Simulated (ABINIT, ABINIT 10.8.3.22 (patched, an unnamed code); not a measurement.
**AlN (F-43m): G0W0 on several meshes in ABINIT**

Wanted: mesh dependence and cost of G0W0 for AlN (F-43m).

Calculated with ABINIT 10.8.3.22 (patched build); PBE and many-body steps on it, plane waves.

### Step 1. Starting point

The structure is cubic, space group F-43m (No. 216). Conventional cell: a = 4.368 Å, b = 4.368 Å, c = 4.368 Å, α = 90.00°, β = 90.00°, γ = 90.00°. Al has 4 N at 1.89 Å nearest. N has 4 Al at 1.89 Å nearest. Farther neighbours and most contacts between anions are not listed.

The cell and positions are those that the Materials Project relaxed with its own functionals (PBE, PBE+U or r2SCAN), kept fixed. This is not the form that AlN usually takes at ambient conditions.

### Step 2. Empty states on the mesh, 6×6×6 mesh, 72 bands

This step: ABINIT 10.8.3.22 (patched build); DFT, PBE, plane waves, norm-conserving pseudopotentials.

The sums over transitions need many empty states on a uniform mesh; this step solves for them.

Contents of run.abi:

```
acell 3*1.0 Angstrom
rprim 
  -0.000000000000 2.183993559600 2.183993559600
  2.183993559600 -0.000000000000 2.183993559600
  2.183993559600 2.183993559600 -0.000000000000
ntypat 2
znucl 13 7
natom 2
typat 1 2
xred 
  0.000000000000 0.000000000000 0.000000000000
  0.750000000000 0.750000000000 0.750000000000
pp_dirpath "pseudos"
pseudos "Al.upf, N.upf"
ecut 36
ngkpt 6 6 6
nshiftk 1
shiftk 0 0 0
kptopt 1
chksymbreak 0
iscf -2
irdden 1
istwfk *1
nband 72
nbdbuf 6
tolwfr 1e-09
nstep 60
prtvol 0
indata_prefix "in"
outdata_prefix "out"
tmpdata_prefix "tmp"
```

On the command line:

```bash
> abinit run.abi > log
```

Numbers of over 12 decimals in the logs are rounded to 6 here.

What it wrote:

```text
.Version 10.8.3.22 of ABINIT. v10.8.2 released Aug 2026.

 Symmetries : space group F-4 3 m (#216); Bravais cF (face-center cubic)
[... echo of the input left out ...]
== DATASET  1 ==================================================================
-   mpi_nproc: 1, omp_nthreads: -1 (-1 if OMP is not activated)

--- !DatasetInfo
iteration_state: {dtset: 1, }
dimensions: {natom: 2, nkpt: 16, mband: 72, nsppol: 1, nspinor: 1, nspden: 1, mpw: 1464, }
cutoff_energies: {ecut:  36.0, pawecutdg:  -1.0, }
[...]
3.32521    3.32521    4.00716    4.00716    4.00716    4.01306    4.14161    4.14161
   4.40198    4.40198    4.40198    4.50451    4.67969    4.68073    4.69915    4.69915
 prteigrs : prtvol=0 or 1, do not print more k-points.

== END DATASET(S) ==============================================================
================================================================================

 -outvars: echo values of variables after computation  --------
            nband          72
             nkpt          16
          spgroup         216
 [... the other variables as echoed above ...]

 Calculation completed.
```

Run time: 30 s. Hardware: 1 MPI rank of Arm Neoverse V1, shared host; peak memory 0.08 GiB.

This step gave:

| Item | Value |
| --- | --- |
| gap | 3.325 eV |
| k of the valence top | 0, 0, 0 |
| k of the conduction bottom | 0.5, 0.5, 0 |
| least direct gap | 4.192 eV |
| k points computed | 16 |
| lowest point of the top converged band, above the valence top | 106.1802 eV |

On this mesh the gap is 3.325 eV.

The density comes from a self-consistent run that is not shown.

### Step 3. Screening, 6×6×6 mesh, 29 bands, screening to 141.5 eV

The RPA dielectric matrix is built and inverted for each q.

This step: RPA screening on PBE, plane waves, norm-conserving pseudopotentials.

run.abi: that of step 2 with these lines changed.

```diff
@@ -20,10 +20,11 @@
 chksymbreak 0
-iscf -2
-irdden 1
 istwfk *1
-nband 72
-nbdbuf 6
-tolwfr 1e-09
-nstep 60
-prtvol 0
+occopt 1
+irdwfk 1
+optdriver 3
+nband 29
+ecuteps 5.2
+inclvkb 2
+awtr 1
+symchi 1
 indata_prefix "in"
```

On the command line:

```bash
> abinit run.abi > log
```

What it wrote:

```text
.Version 10.8.3.22 of ABINIT. v10.8.2 released Aug 2026.

 Symmetries : space group F-4 3 m (#216); Bravais cF (face-center cubic)
[... echo of the input left out ...]
== DATASET  1 ==================================================================
-   mpi_nproc: 1, omp_nthreads: -1 (-1 if OMP is not activated)

--- !DatasetInfo
iteration_state: {dtset: 1, }
dimensions: {natom: 2, nkpt: 16, mband: 29, nsppol: 1, nspinor: 1, nspden: 1, mpw: 1464, }
cutoff_energies: {ecut:  36.0, pawecutdg:  -1.0, }
electrons: {nelect:   8.00000000E+00, charge:   0.00000000E+00, occopt:   1.00000000E+00, tsmear:   1.00000000E-02, }

 SCREENING: Calculation of the susceptibility and dielectric matrices

 Based on a program developped by R.W. Godby, V. Olevano, G. Onida, and L. Reining.
 Incorporated in ABINIT by V. Olevano, G.-M. Rignanese, and M. Torrent.
.Using double precision arithmetic ; gwpc =  8

[... cell and pseudopotentials left out ...]
--------------------------------------------------------------------------------

 ==== K-mesh for the wavefunctions ====
 Number of points in the irreducible wedge :    16
[... list of points left out ...]
 Together with 24 symmetry operations and time-reversal symmetry
 yields   216 points in the full Brillouin Zone.

 ==== Q-mesh for the screening function ====
 Number of points in the irreducible wedge :    16
[... list of points left out ...]
 Together with 24 symmetry operations and time-reversal symmetry
 yields   216 points in the full Brillouin Zone.

 setmesh: FFT mesh size selected  =    24x   24x   24
          total number of points  =        13824

 vcoul_init : cutoff-mode = AUXILIARY_FUNCTION
 q-points for optical limit:   1
     1)      0.000010    0.000020    0.000030

- screening: taking advantage of time-reversal symmetry
- Maximum band index for partially occupied states nbvw = 4
- Remaining bands to be divided among processors   nbcw = 25
- Number of bands treated by each node ~25

 Number of electrons calculated from density =    8.0000; Expected =    8.0000
 average of density, n =  0.056900
 r_s =    1.6129
 omega_plasma =   23.0097 [eV]

 calculating chi0 at frequencies [eV] :
  1    0.000000E+00    0.000000E+00
  2    0.000000E+00    2.300966E+01

--------------------------------------------------------------------------------
  q-point number  1        q = ( 0.000000, 0.000000, 0.000000) [r.l.u.]
--------------------------------------------------------------------------------
[... chi0 elements left out ...]
 For q-point:  0.000010 0.000020 0.000030
  dielectric constant =   4.3687
  dielectric constant without local fields =   4.7931

  Average fulfillment of the sum rule on Im[epsilon] for q-point    1 :     55.30  [%]
[... wings left out ...]
  q-point number  2        q = ( 0.166667, 0.000000, 0.000000) [r.l.u.]
--------------------------------------------------------------------------------
[... chi0 elements left out ...]
  Average fulfillment of the sum rule on Im[epsilon] for q-point    2 :     82.16  [%]

 [... 14 further q-points ...]
```

It took 25 s on 1 MPI rank; peak memory 0.17 GiB.

Numbers from this step:

| Quantity | Value |
| --- | --- |
| ε∞ with local fields, on this mesh, along the program's q direction | 4.369 |
| the same without local fields | 4.793 |
| plasma frequency | 23.01 eV |
| plane waves in the screening matrix | 65 |

Local fields lower ε∞ by 9 %.

### Step 4. 6×6×6

The self-energy is evaluated for the states that the input lists, and the levels follow from it, in one-shot runs by the linearised quasiparticle equation.

This step: G0W0 on PBE, plane waves, norm-conserving pseudopotentials.

run.abi: that of step 3 with these lines changed.

```diff
@@ -23,8 +23,17 @@
 irdwfk 1
-optdriver 3
+optdriver 4
 nband 29
+gwcalctyp 0
+ecutsigx 36
+symsigma 1
+nkptgw 2
+kptgw 
+  0.0000000000 0.0000000000 0.0000000000
+  0.5000000000 0.5000000000 0.0000000000
+bdgw 
+  2 8
+  3 6
 ecuteps 5.2
-inclvkb 2
-awtr 1
-symchi 1
+irdscr 1
+ppmodel 1
 indata_prefix "in"
```

On the command line:

```bash
> abinit run.abi > log
```

What it wrote:

```text
.Version 10.8.3.22 of ABINIT. v10.8.2 released Aug 2026.

 Symmetries : space group F-4 3 m (#216); Bravais cF (face-center cubic)
[... echo of the input left out ...]
== DATASET  1 ==================================================================
-   mpi_nproc: 1, omp_nthreads: -1 (-1 if OMP is not activated)

--- !DatasetInfo
iteration_state: {dtset: 1, }
dimensions: {natom: 2, nkpt: 16, mband: 29, nsppol: 1, nspinor: 1, nspden: 1, mpw: 1464, }
cutoff_energies: {ecut:  36.0, pawecutdg:  -1.0, }
electrons: {nelect:   8.00000000E+00, charge:   0.00000000E+00, occopt:   1.00000000E+00, tsmear:   1.00000000E-02, }

 SIGMA: Calculation of the GW corrections

 Based on a program developped by R.W. Godby, V. Olevano, G. Onida, and L. Reining.
 Incorporated in ABINIT by V. Olevano, G.-M. Rignanese, and M. Torrent.
.Using double precision arithmetic ; gwpc =  8

[... cell and pseudopotentials left out ...]
--------------------------------------------------------------------------------

 ==== K-mesh for the wavefunctions ====
 Number of points in the irreducible wedge :    16
[... list of points left out ...]
 Together with 24 symmetry operations and time-reversal symmetry
 yields   216 points in the full Brillouin Zone.

 ==== Q-mesh for screening function ====
 Number of points in the irreducible wedge :    16
[... list of points left out ...]
 Together with 24 symmetry operations and time-reversal symmetry
 yields   216 points in the full Brillouin Zone.

 vcoul_init : cutoff-mode = AUXILIARY_FUNCTION
 q-points for optical limit:   1
     1)      0.000010    0.000020    0.000030
 setmesh: FFT mesh size selected  =    32x   32x   32
          total number of points  =        32768

 Number of electrons calculated from density =    8.0000; Expected =    8.0000
 average of density, n =  0.056900
 r_s =    1.6129
 omega_plasma =   23.0097 [eV]

 === KS Band Gaps ===
  >>>> For spin  1
   Minimum direct gap =   4.1921 [eV], located at k-point      :   0.0000  0.0000  0.0000
   Fundamental gap    =   3.3248 [eV], Top of valence bands at :   0.0000  0.0000  0.0000
                                       Bottom of conduction at :   0.5000  0.5000  0.0000
 SIGMA fundamental parameters:
 PLASMON POLE MODEL  1
 number of plane-waves for SigmaX                 1459
 number of plane-waves for SigmaC and W             65
 number of plane-waves for wavefunctions          1459
 number of bands                                    29
 number of independent spin polarizations            1
 number of spinorial components                      1
 number of k-points in IBZ                          16
 number of q-points in IBZ                          16
 number of symmetry operations                      24
 number of k-points in BZ                          216
 number of q-points in BZ                          216
 number of frequencies for dSigma/dE                 9
 frequency step for dSigma/dE [eV]                0.25
 number of omega for Sigma on real axis              0
 max omega for Sigma on real axis  [eV]           0.00
 zcut for avoiding poles [eV]                     0.10

 EPSILON^-1 parameters (SCR file):
 dimension of the eps^-1 matrix on file             65
 dimension of the eps^-1 matrix used                65
 number of plane-waves for wavefunctions          1459
 number of bands                                    29
 number of q-points in IBZ                          16
 number of frequencies                               2
 number of real frequencies                          1
 number of imag frequencies                          1

 matrix elements of self-energy operator (all in [eV])

 Perturbative Calculation

--- !SelfEnergy_ee
iteration_state: {dtset: 1, }
kpoint     : [   0.000,    0.000,    0.000, ]
spin       : 1
KS_gap     :    4.192
QP_gap     :    5.440
Delta_QP_KS:    1.248
data: !SigmaeeData |
     Band     E0 <VxcDFT>   SigX SigC(E0)      Z dSigC/dE  Sig(E)    E-E0       E
        2   5.159 -16.959 -20.996   3.530   0.791  -0.264 -17.360  -0.400   4.758
        3   5.159 -16.959 -20.996   3.530   0.791  -0.264 -17.360  -0.400   4.758
        4   5.159 -16.959 -20.996   3.530   0.791  -0.264 -17.360  -0.400   4.758
        5   9.351 -12.531  -8.056  -3.441   0.820  -0.220 -11.683   0.848  10.199
        6  17.748  -9.892  -4.092  -4.673   0.816  -0.226  -8.972   0.920  18.668
        7  17.748  -9.892  -4.092  -4.673   0.816  -0.226  -8.972   0.920  18.668
        8  17.748  -9.892  -4.092  -4.673   0.816  -0.226  -8.972   0.920  18.668

--- !SelfEnergy_ee
iteration_state: {dtset: 1, }
kpoint     : [   0.500,    0.500,    0.000, ]
spin       : 1
KS_gap     :    5.100
QP_gap     :    6.411
Delta_QP_KS:    1.311
data: !SigmaeeData |
     Band     E0 <VxcDFT>   SigX SigC(E0)      Z dSigC/dE  Sig(E)    E-E0       E
        3   3.383 -15.432 -20.146   3.746   0.786  -0.271 -16.193  -0.761   2.622
        4   3.383 -15.432 -20.146   3.746   0.786  -0.271 -16.193  -0.761   2.622
        5   8.483  -9.206  -5.016  -3.532   0.837  -0.195  -8.656   0.550   9.033
        6  13.810  -9.461  -4.383  -4.062   0.839  -0.192  -8.608   0.852  14.663

== END DATASET(S) ==============================================================
================================================================================

 -outvars: echo values of variables after computation  --------
           etotal      0.0000000000E+00
            nband          29
             nkpt          16
          spgroup         216
 [... the other variables as echoed above ...]

 Calculation completed.
```

Run time: 4.5 s. Hardware: 1 MPI rank; peak memory 0.18 GiB.

This step gave:

```yaml
g0w0_gap_on_the_points_computed: 4.275 eV
starting_gap_on_the_mesh: 3.325 eV
k_of_the_valence_top: 0, 0, 0
k_of_the_conduction_bottom: 0.5, 0.5, 0
z_at_the_valence_top: 0.791
z_at_the_conduction_bottom: 0.837
least_direct_g0w0_gap_on_the_computed_points: 5.441 eV
```

The gap on the mesh goes from 3.32 eV to 4.27 eV, a correction of +0.95 eV.

### Step 5. Empty states on the mesh, 4×4×4 mesh, 33 bands

This step: DFT, PBE, plane waves, norm-conserving pseudopotentials.

run.abi: that of step 4 with these lines changed.

```diff
@@ -15,3 +15,3 @@
 ecut 36
-ngkpt 6 6 6
+ngkpt 4 4 4
 nshiftk 1
@@ -20,20 +20,10 @@
 chksymbreak 0
+iscf -2
+irdden 1
 istwfk *1
-occopt 1
-irdwfk 1
-optdriver 4
-nband 29
-gwcalctyp 0
-ecutsigx 36
-symsigma 1
-nkptgw 2
-kptgw 
-  0.0000000000 0.0000000000 0.0000000000
-  0.5000000000 0.5000000000 0.0000000000
-bdgw 
-  2 8
-  3 6
-ecuteps 5.2
-irdscr 1
-ppmodel 1
+nband 33
+nbdbuf 4
+tolwfr 1e-09
+nstep 60
+prtvol 0
 indata_prefix "in"
```

On the command line:

```bash
> abinit run.abi > log
```

What it wrote:

```text
.Version 10.8.3.22 of ABINIT. v10.8.2 released Aug 2026.

 Symmetries : space group F-4 3 m (#216); Bravais cF (face-center cubic)
[... echo of the input left out ...]
== DATASET  1 ==================================================================
-   mpi_nproc: 1, omp_nthreads: -1 (-1 if OMP is not activated)

--- !DatasetInfo
iteration_state: {dtset: 1, }
dimensions: {natom: 2, nkpt: 8, mband: 33, nsppol: 1, nspinor: 1, nspden: 1, mpw: 1475, }
cutoff_energies: {ecut:  36.0, pawecutdg:  -1.0, }
[...]
1.45884    1.45884    1.83537    1.83537    1.83537    1.89660    1.89660    2.04268
   2.04268    2.04268    2.38311    2.48280    2.48280    2.48280    2.60344    2.60441
   2.62523
 prteigrs : prtvol=0 or 1, do not print more k-points.

== END DATASET(S) ==============================================================
================================================================================

 -outvars: echo values of variables after computation  --------
            nband          33
             nkpt           8
          spgroup         216
 [... the other variables as echoed above ...]

 Calculation completed.
```

Wall time 6.7 s (1 MPI rank); peak memory 0.06 GiB.

This step gave:

- gap: 3.325 eV
- k of the valence top: 0, 0, 0
- k of the conduction bottom: 0.5, 0.5, 0
- least direct gap: 4.192 eV
- k points computed: 8
- lowest point of the top converged band, above the valence top: 56.0323 eV

On this mesh the gap is 3.325 eV.

### Step 6. Screening, 4×4×4 mesh, 29 bands, screening to 141.5 eV

This step: RPA screening on PBE, plane waves, norm-conserving pseudopotentials.

run.abi: that of step 5 with these lines changed.

```diff
@@ -20,10 +20,11 @@
 chksymbreak 0
-iscf -2
-irdden 1
 istwfk *1
-nband 33
-nbdbuf 4
-tolwfr 1e-09
-nstep 60
-prtvol 0
+occopt 1
+irdwfk 1
+optdriver 3
+nband 29
+ecuteps 5.2
+inclvkb 2
+awtr 1
+symchi 1
 indata_prefix "in"
```

On the command line:

```bash
> abinit run.abi > log
```

What it wrote:

```text
.Version 10.8.3.22 of ABINIT. v10.8.2 released Aug 2026.

 Symmetries : space group F-4 3 m (#216); Bravais cF (face-center cubic)
[... echo of the input left out ...]
== DATASET  1 ==================================================================
-   mpi_nproc: 1, omp_nthreads: -1 (-1 if OMP is not activated)

--- !DatasetInfo
iteration_state: {dtset: 1, }
dimensions: {natom: 2, nkpt: 8, mband: 29, nsppol: 1, nspinor: 1, nspden: 1, mpw: 1475, }
cutoff_energies: {ecut:  36.0, pawecutdg:  -1.0, }
electrons: {nelect:   8.00000000E+00, charge:   0.00000000E+00, occopt:   1.00000000E+00, tsmear:   1.00000000E-02, }

 SCREENING: Calculation of the susceptibility and dielectric matrices

 Based on a program developped by R.W. Godby, V. Olevano, G. Onida, and L. Reining.
 Incorporated in ABINIT by V. Olevano, G.-M. Rignanese, and M. Torrent.
.Using double precision arithmetic ; gwpc =  8

[... cell and pseudopotentials left out ...]
--------------------------------------------------------------------------------

 ==== K-mesh for the wavefunctions ====
 Number of points in the irreducible wedge :     8
[... list of points left out ...]
 Together with 24 symmetry operations and time-reversal symmetry
 yields    64 points in the full Brillouin Zone.

 ==== Q-mesh for the screening function ====
 Number of points in the irreducible wedge :     8
[... list of points left out ...]
 Together with 24 symmetry operations and time-reversal symmetry
 yields    64 points in the full Brillouin Zone.

 setmesh: FFT mesh size selected  =    24x   24x   24
          total number of points  =        13824

 vcoul_init : cutoff-mode = AUXILIARY_FUNCTION
 q-points for optical limit:   1
     1)      0.000010    0.000020    0.000030

- screening: taking advantage of time-reversal symmetry
- Maximum band index for partially occupied states nbvw = 4
- Remaining bands to be divided among processors   nbcw = 25
- Number of bands treated by each node ~25

 Number of electrons calculated from density =    8.0000; Expected =    8.0000
 average of density, n =  0.056900
 r_s =    1.6129
 omega_plasma =   23.0097 [eV]

 calculating chi0 at frequencies [eV] :
  1    0.000000E+00    0.000000E+00
  2    0.000000E+00    2.300966E+01

--------------------------------------------------------------------------------
  q-point number  1        q = ( 0.000000, 0.000000, 0.000000) [r.l.u.]
--------------------------------------------------------------------------------
[... chi0 elements left out ...]
 For q-point:  0.000010 0.000020 0.000030
  dielectric constant =   4.9072
  dielectric constant without local fields =   5.3647

  Average fulfillment of the sum rule on Im[epsilon] for q-point    1 :     55.43  [%]
[... wings left out ...]
  q-point number  2        q = ( 0.250000, 0.000000, 0.000000) [r.l.u.]
--------------------------------------------------------------------------------
[... chi0 elements left out ...]
  Average fulfillment of the sum rule on Im[epsilon] for q-point    2 :     77.94  [%]

 [... 6 further q-points ...]
```

The job ended after 5 s (1 MPI rank; peak memory 0.11 GiB).

Numbers from this step:

- ε∞ with local fields, on this mesh, along the program's q direction: 4.907
- the same without local fields: 5.365
- plasma frequency: 23.01 eV
- plane waves in the screening matrix: 65

(Continued in part 2 of 2.)

[Paths, hosts, dates, memory and timing lines, banners, echoed tables and standing remarks are left out of the program output.]

[Logs are printed without paths, hosts, clocks, repeated set-up lines and the standing remarks that a program may print on its own settings, such as how far it seeks lower states.]

[Runs of the session that timed out or met a known fault of the program may be left out.]

[Hosts, paths, dates, database ids (printed as entryN), source tags and the programs' standing remarks are cut or masked in the printed files.]

[G0W0 gaps are taken among the corrected bands and points alone; a level outside them can change the order at an edge.]

[Where the unnamed code stands beside ABINIT at settings called matched, ABINIT's density can come from a denser mesh and the files from another edition; pairs whose starting gaps differed by over 0.03 eV were left out, so agreement reads better than it is.]
